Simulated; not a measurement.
# Sb_Mg (0) in a 54-atom cell of MgO (Fm-3m)

One charge state (0) of a substitutional impurity in MgO (Fm-3m), run in a cell of 54 host atoms with 1 Mg taken out and 1 Sb put in.

Main program and level: unnamed code; plane-wave PAW DFT, r2SCAN; relaxation and single points of a defect supercell.

**1. Starting point**

The cell holds 54 atoms: 26 Mg, 27 O and 1 Sb. Its edges and angles: a = 8.925 Å, b = 8.925 Å, c = 8.925 Å, α = 60.0°, β = 60.0°, γ = 60.0°. It derives from MgO (space group Fm-3m). Nearest the centre at fractional (0.667, 0.667, 0.333): Sb51 at 0.00 Å, O28 at 2.10 Å, O44 at 2.10 Å, O32 at 2.10 Å, O34 at 2.10 Å, O46 at 2.10 Å, O50 at 2.10 Å, Mg9 at 2.98 Å.

The host's dielectric constants go in as inputs: 3.24 for the electrons alone, 10.37 with the ions, from a response run on this crystal (DFPT, PBEsol) at that run's own cell.

The cell's shortest repeat is 8.9 Å.

Spin is on, and the cell's moment is fixed at 1 μB.

**2. Relaxation, r2SCAN**

Random displacements of about 0.05 Å break the site symmetry at the start, so that the relaxation can reach a distorted minimum if there is one. Forces are taken at one point at (¼, ¼, ¼). The electron count is odd, so at least one spin is unpaired; this run locks the moment at 1 μB.

File q0_M1.relax/input.yaml:

```yaml
crystal:
  lattice:
    - [0.0, 6.31124291, 6.31124291]
    - [6.31124291, 0.0, 6.31124291]
    - [6.31124291, 6.31124291, 0.0]
  atoms:
    - { symbol: Mg, position: [0.0, 0.0, 0.0] }
    - { symbol: O, position: [0.16666667, 0.16666667, 0.16666667] }
    - { symbol: Mg, position: [0.0, 0.0, 0.33333333] }
    - { symbol: O, position: [0.16666667, 0.16666667, 0.5] }
    - { symbol: Mg, position: [0.0, 0.0, 0.66666667] }
    - { symbol: O, position: [0.16666667, 0.16666667, 0.83333333] }
    - { symbol: Mg, position: [0.0, 0.33333333, 0.0] }
    - { symbol: O, position: [0.16666667, 0.5, 0.16666667] }
    - { symbol: Mg, position: [0.0, 0.33333333, 0.33333333] }
    - { symbol: O, position: [0.16666667, 0.5, 0.5] }
    - { symbol: Mg, position: [0.0, 0.33333333, 0.66666667] }
    - { symbol: O, position: [0.16666667, 0.5, 0.83333333] }
    - { symbol: Mg, position: [0.0, 0.66666667, 0.0] }
    - { symbol: O, position: [0.16666667, 0.83333333, 0.16666667] }
    - { symbol: Mg, position: [0.0, 0.66666667, 0.33333333] }
    - { symbol: O, position: [0.16666667, 0.83333333, 0.5] }
    - { symbol: Mg, position: [0.0, 0.66666667, 0.66666667] }
    - { symbol: O, position: [0.16666667, 0.83333333, 0.83333333] }
    - { symbol: Mg, position: [0.33333333, 0.0, 0.0] }
    - { symbol: O, position: [0.5, 0.16666667, 0.16666667] }
    - { symbol: Mg, position: [0.33333333, 0.0, 0.33333333] }
    - { symbol: O, position: [0.5, 0.16666667, 0.5] }
    - { symbol: Mg, position: [0.33333333, 0.0, 0.66666667] }
    - { symbol: O, position: [0.5, 0.16666667, 0.83333333] }
    - { symbol: Mg, position: [0.33333333, 0.33333333, 0.0] }
    - { symbol: O, position: [0.5, 0.5, 0.16666667] }
    - { symbol: Mg, position: [0.33333333, 0.33333333, 0.33333333] }
    - { symbol: O, position: [0.5, 0.5, 0.5] }
    - { symbol: Mg, position: [0.33333333, 0.33333333, 0.66666667] }
    - { symbol: O, position: [0.5, 0.5, 0.83333333] }
    - { symbol: Mg, position: [0.33333333, 0.66666667, 0.0] }
    - { symbol: O, position: [0.5, 0.83333333, 0.16666667] }
    - { symbol: Mg, position: [0.33333333, 0.66666667, 0.33333333] }
    - { symbol: O, position: [0.5, 0.83333333, 0.5] }
    - { symbol: Mg, position: [0.33333333, 0.66666667, 0.66666667] }
    - { symbol: O, position: [0.5, 0.83333333, 0.83333333] }
    - { symbol: Mg, position: [0.66666667, 0.0, 0.0] }
    - { symbol: O, position: [0.83333333, 0.16666667, 0.16666667] }
    - { symbol: Mg, position: [0.66666667, 0.0, 0.33333333] }
    - { symbol: O, position: [0.83333333, 0.16666667, 0.5] }
    - { symbol: Mg, position: [0.66666667, 0.0, 0.66666667] }
    - { symbol: O, position: [0.83333333, 0.16666667, 0.83333333] }
    - { symbol: Mg, position: [0.66666667, 0.33333333, 0.0] }
    - { symbol: O, position: [0.83333333, 0.5, 0.16666667] }
    - { symbol: Mg, position: [0.66666667, 0.33333333, 0.33333333] }
    - { symbol: O, position: [0.83333333, 0.5, 0.5] }
    - { symbol: Mg, position: [0.66666667, 0.33333333, 0.66666667] }
    - { symbol: O, position: [0.83333333, 0.5, 0.83333333] }
    - { symbol: Mg, position: [0.66666667, 0.66666667, 0.0] }
    - { symbol: O, position: [0.83333333, 0.83333333, 0.16666667] }
    - { symbol: Sb, position: [0.66666667, 0.66666667, 0.33333333] }
    - { symbol: O, position: [0.83333333, 0.83333333, 0.5] }
    - { symbol: Mg, position: [0.66666667, 0.66666667, 0.66666667] }
    - { symbol: O, position: [0.83333333, 0.83333333, 0.83333333] }
  host:
    repeats: [3, 3, 3]
    atoms:
      - { symbol: Mg, position: [0.0, 0.0, 0.0] }
      - { symbol: O, position: [0.5, 0.5, 0.5] }
basis:
  ecutwfc: 500
  xc_grid: 2
hamiltonian:
  xc: r2scan
  pseudopotentials: { kind: paw, paw: { folder: soft_1 } }
kpoints:
  mp_grid: { grid: [1, 1, 1], shift: [0.25, 0.25, 0.25] }
magnetization:
  spin_polarized: true
  initial_magnetization: 1
  spin_locking: { lock_magnetization: hard }
scf:
  occupations: { method: fixed }
  max_iter: 80
output:
  forces: true
  charged_corrections:
    epsilon: 3.24
    static_epsilon: 10.37
    defect_position: [0.666667, 0.666667, 0.333333]
relax:
  f_tol: 0.02
  max_steps: 80
  random_displacement: { amplitude: 0.05, seed: 2800 }
checkpoint:
  write: "../q0_M1.relax.run"
  compress: false
  write_wavefunctions: true
  write_every: 100000
```

On the command line:

```sh
$ dft run input.yaml --threads 4 --pin off --max-ram 7536MiB --backend cpu --events-out ev --progress --plain --runs-dir out
```

Numbers of over 12 decimals in the logs are rounded to 6 here.

Log:

```text
[... repeated set-up lines and file paths are left out, and long positions are rounded to six places ...]
Warning: This run holds its total moment fixed (magnetization.spin_locking.lock_magnetization: hard) and mixes its density by anderson or broyden (scf.mixing.algorithm, typed or taken by auto). [...]
Engine: dft, aarch64-unknown-linux-gnu
Pseudopotentials: kind: paw
Pseudopotential: Mg, paw, valence charge 10, recommended cutoff 500 eV (meta_gga), soft_1/Mg.paw
Pseudopotential: O, paw, valence charge 6, recommended cutoff 500 eV (meta_gga), soft_1/O.paw
Pseudopotential: Sb, paw, valence charge 15, recommended cutoff 500 eV (meta_gga), soft_1/Sb.paw
Functional definition: r2SCAN
  parameter k0 = 0.174
  parameter k1 = 0.065
  parameter a1 = 4.9479
  exchange = r2scan_x(k0 = k0, k1 = k1, a1 = a1)
  correlation = r2scan_c
Crystal: 54 atoms, lattice volume = 502.776 Å³
Basis set: ecut = 500 eV, 12675 PW (Γ), exchange–correlation on 144×144×144 points (8 copies of the dense FFT grid, shifted against one another)
Bands: 273, of which v1, the nominal top of the filled ones, is band 219 counted from 1 (218 counted from 0)
Symmetry: 1 space group operations
k-points: 1
Non-local potential: Mg, projectors of the file, l = 0: 3, l = 1: 2, l = 2: 1
Non-local potential: O, projectors of the file, l = 0: 2, l = 1: 2, l = 2: 1
Non-local potential: Sb, projectors of the file, l = 0: 2, l = 1: 2, l = 2: 2, l = 3: 1
PAW form: soft (Blöchl's): semilocal exchange-correlation on the pseudo side does not see the compensation charge
PAW frozen core: Mg, regenerated for the run's functional (the file was generated under x = pbe(κ = 0.804, μ = 0.219515), c = pbe(β = 0.066725))
PAW frozen core: O, regenerated for the run's functional (the file was generated under x = pbe(κ = 0.804, μ = 0.219515), c = pbe(β = 0.066725))
PAW frozen core: Sb, regenerated for the run's functional (the file was generated under x = pbe(κ = 0.804, μ = 0.219515), c = pbe(β = 0.066725))
PAW one-centre angular grid: Mg, 302 points (default); XC on 224 Gauss nodes
PAW one-centre angular grid: O, 302 points (default); XC on 160 Gauss nodes
PAW one-centre angular grid: Sb, 590 points (default); XC on 160 Gauss nodes
Initial density: superposition of atomic densities (chi_scale 0.1, normalization cell, long waves kept (reshape's long-wave potential 0.26 eV rms))
Starting moments: Σ|m| = 1 μB on 54 of 54 sites
Initial wavefunctions: pseudopotential atomic-orbital guess
Functional: x = r2scan, c = r2scan; τ floored in thin density (d = 2e-4 eV/Å³)
SCF iter   1: F=—  HF=-72006.561170 eV  |F-HF|=—  |Δ(HF+E_count)|=         —  Δρ=4.27e-2 (↑3.84e-2 ↓4.27e-2)  dr2=2.91e1  dr2_τ=5.31e-1  dr2_m=4.84e-2  M=1.000 μB ∫|m|=1.025 μB  β_m=1.20  ethr=3.10e-3  ⟨swp⟩=4.0  Hψ=1592  notcnv=0  defer=94
preconditioner: auto → Resta (q_TF=auto, 2.665 Å⁻¹)  ε∞=3.6  [insulator: Δε(μ)=1.013 eV  Ē_g=13.300 eV  n_scr=168 (ndim 8)  ℏωp=21.3 eV  f_vac=0.000  ε∞_Penn≈3.6]
spin=Collinear: Resta preconditioning applied to the charge; magnetization (m = ρ↑ − ρ↓) channel mixes plain (no charge-response kernel on spin).
SCF iter   2: F=—  HF=-72009.864741 eV  |F-HF|=—  |Δ(HF+E_count)|=    3.30e0  Δρ=2.87e-2 (↑2.87e-2 ↓2.80e-2)  dr2=1.32e1  dr2_τ=8.31e-2  dr2_m=7.82e-3  M=1.000 μB ∫|m|=1.074 μB  β_m=1.20  ethr=3.10e-3  ⟨swp⟩=3.0  Hψ=1031  notcnv=0  defer=99  κ⁻¹=1.0e0(r=1)
SCF iter   3: F=—  HF=-72012.181364 eV  |F-HF|=—  |Δ(HF+E_count)|=    2.32e0  Δρ=1.12e-2 (↑1.05e-2 ↓1.12e-2)  dr2=1.65e0  dr2_τ=2.69e-2  dr2_m=9.75e-3  M=1.000 μB ∫|m|=1.060 μB  β_m=1.20  ethr=3.03e-3  ⟨swp⟩=3.0  Hψ=862  notcnv=0  defer=102  κ⁻¹=8.0e-2(r=2)
SCF iter   4: F=—  HF=-72013.238284 eV  |F-HF|=—  |Δ(HF+E_count)|=    1.06e0  Δρ=5.03e-3 (↑5.03e-3 ↓5.01e-3)  dr2=2.78e-1  dr2_τ=5.47e-3  dr2_m=2.01e-3  M=1.000 μB ∫|m|=1.040 μB  β_m=1.20  ethr=3.78e-4  ⟨swp⟩=3.5  Hψ=895  notcnv=0  defer=105  κ⁻¹=9.7e-3(r=3)
SCF iter   5: F=—  HF=-72013.395883 eV  |F-HF|=—  |Δ(HF+E_count)|=   1.58e-1  Δρ=2.21e-3 (↑2.14e-3 ↓2.21e-3)  dr2=6.20e-2  dr2_τ=9.01e-4  dr2_m=1.17e-3  M=1.000 μB ∫|m|=1.036 μB  β_m=1.20  ethr=6.36e-5  ⟨swp⟩=3.0  Hψ=684  notcnv=0  defer=105  κ⁻¹=3.0e-3(r=4)
SCF iter   6: F=—  HF=-72013.430278 eV  |F-HF|=—  |Δ(HF+E_count)|=   3.44e-2  Δρ=8.26e-4 (↑8.26e-4 ↓7.96e-4)  dr2=8.56e-3  dr2_τ=1.29e-4  dr2_m=1.73e-4  M=1.000 μB ∫|m|=1.037 μB  β_m=1.20  ethr=1.42e-5  ⟨swp⟩=2.5  Hψ=892  notcnv=0  defer=105  κ⁻¹=7.9e-4(r=5)
SCF iter   7: F=—  HF=-72013.435578 eV  |F-HF|=—  |Δ(HF+E_count)|=   5.30e-3  Δρ=3.85e-4 (↑3.85e-4 ↓3.77e-4)  dr2=1.10e-3  dr2_τ=3.48e-5  dr2_m=2.46e-5  M=1.000 μB ∫|m|=1.037 μB  β_m=1.20  ethr=1.96e-6  ⟨swp⟩=2.0  Hψ=779  notcnv=0  defer=105  κ⁻¹=1.0e-4(r=6)
SCF iter   8: F=—  HF=-72013.437557 eV  |F-HF|=—  |Δ(HF+E_count)|=   1.98e-3  Δρ=2.08e-4 (↑2.01e-4 ↓2.08e-4)  dr2=3.31e-4  dr2_τ=1.12e-5  dr2_m=2.81e-6  M=1.000 μB ∫|m|=1.036 μB  β_m=1.20  ethr=2.52e-7  ⟨swp⟩=2.0  Hψ=836  notcnv=0  defer=105  κ⁻¹=1.2e-5(r=7)
SCF iter   9: F=—  HF=-72013.438240 eV  |F-HF|=—  |Δ(HF+E_count)|=   6.83e-4  Δρ=8.91e-5 (↑8.91e-5 ↓8.67e-5)  dr2=7.24e-5  dr2_τ=2.06e-6  dr2_m=1.33e-6  M=1.000 μB ∫|m|=1.036 μB  β_m=1.20  ethr=7.58e-8  ⟨swp⟩=2.0  Hψ=886  notcnv=0  defer=105  κ⁻¹=4.6e-6(r=8)
SCF iter  10: F=—  HF=-72013.438378 eV  |F-HF|=—  |Δ(HF+E_count)|=   1.38e-4  Δρ=3.39e-5 (↑3.10e-5 ↓3.39e-5)  dr2=1.29e-5  dr2_τ=1.81e-7  dr2_m=1.84e-7  M=1.000 μB ∫|m|=1.036 μB  β_m=1.20  ethr=1.66e-8  ⟨swp⟩=2.0  Hψ=886  notcnv=0  defer=105  κ⁻¹=8.3e-7(r=8)
SCF iter  11: F=—  HF=-72013.438384 eV  |F-HF|=—  |Δ(HF+E_count)|=   6.15e-6  Δρ=1.96e-5 (↑1.96e-5 ↓1.80e-5)  dr2=3.08e-6  dr2_τ=4.79e-8  dr2_m=2.83e-8  M=1.000 μB ∫|m|=1.036 μB  β_m=1.20  ethr=2.29e-9  ⟨swp⟩=4.0  Hψ=1413  notcnv=0  κ⁻¹=1.7e-6(r=8)
SCF iter  12: F=-72013.438384 eV  HF=-72013.438384 eV  |F-HF|=1.65e-7  |Δ(HF+E_count)|=   1.38e-7  Δρ=5.88e-6 (↑5.85e-6 ↓5.88e-6)  dr2=3.45e-7  dr2_τ=6.89e-9  dr2_m=6.09e-9  M=1.000 μB ∫|m|=1.036 μB  ethr=7.06e-10  ⟨swp⟩=3.0  Hψ=1428  notcnv=0
SCF 1 converged in 12 iterations: F = -72013.438384 eV  dr2 = 3.45e-7
  greatest PAW one-centre occupation: 1.000 electrons in one spin orbital (limit 2), on the Mg atom at site 32 (counted from 0), in its partial waves of l = 0
relax step   1: F+E_penalty+E_count = -72013.43838421 eV  Δ(F+E_penalty+E_count) = +0.000e0 eV  max|allowed force component| = 3.466e0 eV/Å  Δτ_max = 0.0000 Å  (12 SCF iters, dr2 threshold 1.00e-5 eV, accepted)
[... the SCF cycles and remarks between the steps are left out from here to the last step ...]
[...]
relax step   5: F+E_penalty+E_count = -72016.62572868 eV  Δ(F+E_penalty+E_count) = -2.688e-2 eV  max|allowed force component| = 1.061e-1 eV/Å  Δτ_max = 0.0161 Å  (7 SCF iters, dr2 threshold 3.12e-6 eV, accepted)
relax step   6: F+E_penalty+E_count = -72016.63314708 eV  Δ(F+E_penalty+E_count) = -7.418e-3 eV  max|allowed force component| = 5.129e-2 eV/Å  Δτ_max = 0.0114 Å  (7 SCF iters, dr2 threshold 9.49e-7 eV, accepted)
relax step   7: F+E_penalty+E_count = -72016.63410771 eV  Δ(F+E_penalty+E_count) = -9.606e-4 eV  max|allowed force component| = 3.110e-2 eV/Å  Δτ_max = 0.0038 Å  (7 SCF iters, dr2 threshold 6.15e-7 eV, accepted)
SCF iter   1: F=—  HF=-72016.633826 eV  |F-HF|=—  |Δ(HF+E_count)|=         —  Δρ=1.45e-4 (↑1.32e-4 ↓1.45e-4)  dr2=4.15e-4  dr2_τ=3.64e-4  dr2_m=2.37e-6  M=1.000 μB ∫|m|=1.128 μB  β_m=1.20  ethr=6.81e-7  ⟨swp⟩=5.0  Hψ=976  notcnv=0  defer=105
SCF iter   2: F=—  HF=-72016.633883 eV  |F-HF|=—  |Δ(HF+E_count)|=   5.78e-5  Δρ=9.07e-5 (↑9.07e-5 ↓9.02e-5)  dr2=1.71e-4  dr2_τ=1.99e-6  dr2_m=1.01e-7  M=1.000 μB ∫|m|=1.128 μB  β_m=1.20  ethr=9.50e-8  ⟨swp⟩=2.0  Hψ=813  notcnv=0  defer=104  κ⁻¹=1.0e0(r=1)
SCF iter   3: F=—  HF=-72016.633859 eV  |F-HF|=—  |Δ(HF+E_count)|=   2.46e-5  Δρ=5.59e-5 (↑5.50e-5 ↓5.59e-5)  dr2=4.95e-5  dr2_τ=6.74e-7  dr2_m=1.91e-8  M=1.000 μB ∫|m|=1.128 μB  β_m=1.20  ethr=3.92e-8  ⟨swp⟩=2.0  Hψ=678  notcnv=0  defer=97  κ⁻¹=9.6e-2(r=2)
SCF iter   4: F=—  HF=-72016.634456 eV  |F-HF|=—  |Δ(HF+E_count)|=   5.97e-4  Δρ=2.63e-5 (↑2.62e-5 ↓2.63e-5)  dr2=1.00e-5  dr2_τ=1.39e-7  dr2_m=8.89e-9  M=1.000 μB ∫|m|=1.128 μB  β_m=1.20  ethr=1.13e-8  ⟨swp⟩=2.0  Hψ=678  notcnv=0  defer=97  κ⁻¹=8.0e-3(r=3)
SCF iter   5: F=—  HF=-72016.634458 eV  |F-HF|=—  |Δ(HF+E_count)|=   2.07e-6  Δρ=8.74e-6 (↑8.74e-6 ↓7.89e-6)  dr2=1.01e-6  dr2_τ=9.77e-9  dr2_m=7.27e-9  M=1.000 μB ∫|m|=1.128 μB  β_m=1.20  ethr=2.30e-9  ⟨swp⟩=2.0  Hψ=858  notcnv=0  defer=97  κ⁻¹=4.6e-4(r=4)
SCF iter   6: F=—  HF=-72016.634458 eV  |F-HF|=—  |Δ(HF+E_count)|=   9.43e-8  Δρ=4.69e-6 (↑3.53e-6 ↓4.69e-6)  dr2=1.99e-7  dr2_τ=2.96e-9  dr2_m=8.45e-9  M=1.000 μB ∫|m|=1.128 μB  β_m=1.20  ethr=2.32e-10  ⟨swp⟩=2.0  Hψ=678  notcnv=0  defer=97  κ⁻¹=3.0e-4(r=5)
SCF iter   7: F=-72016.634458 eV  HF=-72016.634458 eV  |F-HF|=2.17e-8  |Δ(HF+E_count)|=   6.96e-8  Δρ=2.04e-6 (↑2.04e-6 ↓1.87e-6)  dr2=3.91e-8  dr2_τ=8.63e-10  dr2_m=2.36e-10  M=1.000 μB ∫|m|=1.128 μB  ethr=2.29e-11  ⟨swp⟩=4.0  Hψ=1657  notcnv=0
SCF 8 converged in 7 iterations: F = -72016.634458 eV  dr2 = 3.91e-8
relax step   8: F+E_penalty+E_count = -72016.63445802 eV  Δ(F+E_penalty+E_count) = -3.503e-4 eV  max|allowed force component| = 1.157e-2 eV/Å  Δτ_max = 0.0027 Å  (7 SCF iters, accepted)
NSCF: frozen V_eff on 1 k-points
the band table was solved once a step of the walk had ended and its energy, with any forces and stress, was formed, with the checks that follow a solve (2252 applications of the Hamiltonian). They found nothing against the state; [...]
iter 1 solved again at ethr=8.97e-12 eV; its pass at ethr=3.10e-3 eV (dr2=3.92e-8 eV) is discarded
SCF iter   1: F=—  HF=-72016.634458 eV  |F-HF|=—  |Δ(HF+E_count)|=         —  Δρ=2.04e-6 (↑2.04e-6 ↓1.87e-6)  dr2=3.91e-8  dr2_τ=8.63e-10  dr2_m=2.37e-10  M=1.000 μB ∫|m|=1.128 μB  β_m=1.20  ethr=8.97e-12  ⟨swp⟩=1.0  Hψ=1516  notcnv=0
SCF iter   2: F=-72016.634458 eV  HF=-72016.634458 eV  |F-HF|=1.32e-8  |Δ(HF+E_count)|=   1.23e-8  Δρ=1.45e-6 (↑1.42e-6 ↓1.45e-6)  dr2=2.18e-8  dr2_τ=4.79e-10  dr2_m=1.14e-11  M=1.000 μB ∫|m|=1.128 μB  ethr=8.96e-12  ⟨swp⟩=3.0  Hψ=1156  notcnv=0
SCF 9 converged in 2 iterations: F = -72016.634458 eV  dr2 = 2.18e-8
NSCF: frozen V_eff on 1 k-points
the band table was solved once a step of the walk had ended and its energy, with any forces and stress, was formed, with the checks that follow a solve (1595 applications of the Hamiltonian). They found nothing against the state; [...]
SCF converged after 2 iterations
Stability not checked: this state was not tested for a lower state beside it, because the mixer in use, unlike msr1, does not test its closes by its own steps (another_mixer; see scf.mixing.algorithm and scf.lower_state_search)
Magnetization: 1.0000 μB (219.0000 up, 218.0000 down)
Absolute magnetization: 1.1270 μB (∫|ρ↑−ρ↓|, with the PAW one-centre terms)
Spin contamination: 0.0057 ħ² per cell (⟨S²⟩ above its minimum at these occupations)
Per-site moments (μB) at R_I (Å): [(0.00128649, 0.809183), (0.00114293, 0.850776), (0.000238775, 0.864331), [... 51 left out ...]
Free energy (F): -72016.634458 eV
Harris-Foulkes:  -72016.634458 eV  (|F-HF|=1.32e-8)
Internal energy: -72016.634458 eV  (E = F + TS)
E sigma→0 (E₀):  -72016.634458 eV
Fermi energy:    12.943693 (↑ 12.943693, ↓ 10.274772) eV
--- Per-component energies (eV) ---
  E_band       = -8097.599578
  E_kinetic    = 6715.749859
  E_local      = -45208.249878  (includes V_loc(G=0)·N_el)
  E_nonlocal   = 6855.692551
  E_hartree    = 15141.018742
  E_xc         = -2737.972367
  E_vxc        = -3908.370806  (∫ρ·V_xc dr)
  E_paw        = -16925.247530  (= ΣΔE_a)
  E_vpaw       = -3083.111395  (= ΣTr[D̂ρ^β])
  E_aug_tail   = 0.007625  (compensation charges beyond the density's cutoff)
  E_vtau       = 248.644830  (kinetic-family band-sum trace: ∫τ·v_τ [+ j·A + Jᵃ·Aᵃ] dr)
  E_ewald      = -35856.595697
  E_core_change = -1.037763  (= ΣΔE_core)
  E_smearing   = -0.000000  (= −TS)
  E_closure    = 0.000000  (closes the sum)
  Σ components = -72016.634458   (vs F -72016.634458, Δ=0.00e0)
--- Forces (eV/Å), atoms counted from 1 ---
  atom   1  Mg     0.00325190     0.00317793    -0.00147631
  atom   2  O     -0.00099344    -0.00054777     0.00279866
  [... 25 atoms left out ...]
  atom  28  O     -0.00541351    -0.00271651    -0.00866626
  [... 3 atoms left out ...]
  atom  32  O     -0.00021464     0.01060538     0.00336917
  [... 1 atom left out ...]
  atom  34  O     -0.00488647     0.00225912     0.00103926
  atom  35  Mg    -0.00217352     0.00302949    -0.00215870
  [... 8 atoms left out ...]
  atom  44  O      0.00566712    -0.00477548    -0.00298949
  [... 1 atom left out ...]
  atom  46  O      0.00446757     0.00486511     0.00094430
  atom  47  Mg    -0.00057873    -0.00586419     0.00470382
  [... 2 atoms left out ...]
  atom  50  O     -0.00140990    -0.00415978    -0.01149032
  atom  51  Sb     0.00218434    -0.00323451     0.01146600
  [... 1 atom left out ...]
  atom  53  Mg    -0.00336006    -0.00058231    -0.00599991
  [... 1 atom left out ...]
  max |Σ_I F_I| component: 2.20e-2 eV/Å
--- Band table (eV) ---
  k-point 0 ↑: bands = ["-66.9885", "-66.9868", "-66.9864", "-66.9759", [... 265 left out ...] "21.7268", "21.7281", "21.8372", "21.9865"]
  k-point 0 ↓: bands = ["-66.9870", "-66.9854", "-66.9850", "-66.9747", [... 265 left out ...] "21.7569", "21.7592", "21.8451", "22.0058"]
--- Relaxed structure (8 steps of the walk, 8 accepted, 0 SCFs on fresh bases) ---
  F+E_penalty+E_count = -72016.63445802 eV   max|allowed force component| = 1.157e-2 eV/Å
  atoms:
    - { symbol: Mg, position: [0.002442, 0.003622, -0.003105] }
    - { symbol: O, position: [0.166228, 0.167079, 0.167033] }
    [... 25 atoms left out ...]
    - { symbol: O, position: [0.485025, 0.486697, 0.527608] }
    [... 3 atoms left out ...]
    - { symbol: O, position: [0.484382, 0.860937, 0.153326] }
    [... 1 atom left out ...]
    - { symbol: O, position: [0.472734, 0.848941, 0.515596] }
    - { symbol: Mg, position: [0.325609, 0.667720, 0.674758] }
    [... 8 atoms left out ...]
    - { symbol: O, position: [0.860614, 0.485487, 0.152775] }
    [... 1 atom left out ...]
    - { symbol: O, position: [0.847611, 0.474435, 0.514800] }
    - { symbol: Mg, position: [0.666350, 0.326793, 0.674831] }
    [... 2 atoms left out ...]
    - { symbol: O, position: [0.847530, 0.848062, 0.141754] }
    - { symbol: Sb, position: [0.665541, 0.666327, 0.333833] }
    [... 1 atom left out ...]
    - { symbol: Mg, position: [0.665268, 0.666771, 0.669598] }
    [... 1 atom left out ...]
```

It took 2.9 min on 4 threads of Arm Neoverse V2, shared host; peak memory 2.5 GiB; 11 min of CPU time.

Step by step:

| step | energy less that of the first step (eV) | largest force component (eV/Å) |
| --- | --- | --- |
| 1 | 0.0000 | 3.4658 |
| 2 | -2.0639 | 1.6447 |
| 3 | -2.8686 | 0.6626 |
| 4 | -3.1605 | 0.1924 |
| 5 | -3.1873 | 0.1061 |
| 6 | -3.1948 | 0.0513 |
| 7 | -3.1957 | 0.0311 |
| 8 | -3.1961 | 0.0116 |

The atoms that moved most (Å, from the sites as typed, ahead of the random displacement, the mean shift of all atoms taken out):

| atom | dx | dy | dz | length |
| --- | --- | --- | --- | --- |
| O44 | -0.189 | 0.082 | 0.079 | 0.221 |
| O34 | 0.187 | -0.076 | -0.075 | 0.216 |
| O32 | 0.080 | -0.185 | 0.074 | 0.215 |
| O28 | 0.081 | 0.077 | -0.180 | 0.212 |
| O46 | -0.078 | 0.181 | -0.072 | 0.210 |
| O50 | -0.074 | -0.070 | 0.181 | 0.208 |
| Mg9 | -0.047 | 0.046 | 0.001 | 0.065 |
| Mg35 | 0.048 | 0.000 | -0.043 | 0.065 |

The largest force component ends at 0.0116 eV/Å, within the tolerance of 0.02 eV/Å. The energy fell by 3.20 eV, counted from the randomly displaced start.

Neighbours of Sb51 at the end:

| atom | distance (Å) |
| --- | --- |
| O28 | 2.276 |
| O32 | 2.286 |
| O44 | 2.287 |
| O46 | 2.293 |
| O50 | 2.297 |
| O34 | 2.302 |
| Mg49 | 2.980 |
| Mg45 | 2.980 |
| Mg33 | 2.981 |
| Mg53 | 2.998 |
| Mg39 | 2.999 |
| Mg15 | 3.000 |
| Mg47 | 3.037 |
| Mg35 | 3.039 |
| Mg37 | 3.039 |
| Mg9 | 3.039 |

(Continued in part 2 of 2.)

[Logs are printed without paths, hosts, clocks, repeated set-up lines and the standing remarks that a program may print on its own settings, such as how far it seeks lower states.]

[Hosts, paths, dates, database ids (printed as entryN), source tags and the programs' standing remarks are cut or masked in the printed files.]

[A defect's name tells the site on which it was built; relaxed atoms can leave that site.]

[For some hosts the program warned that the k-mesh of the response run may be too coarse for force constants and the static dielectric constant; such warnings are not shown here.]
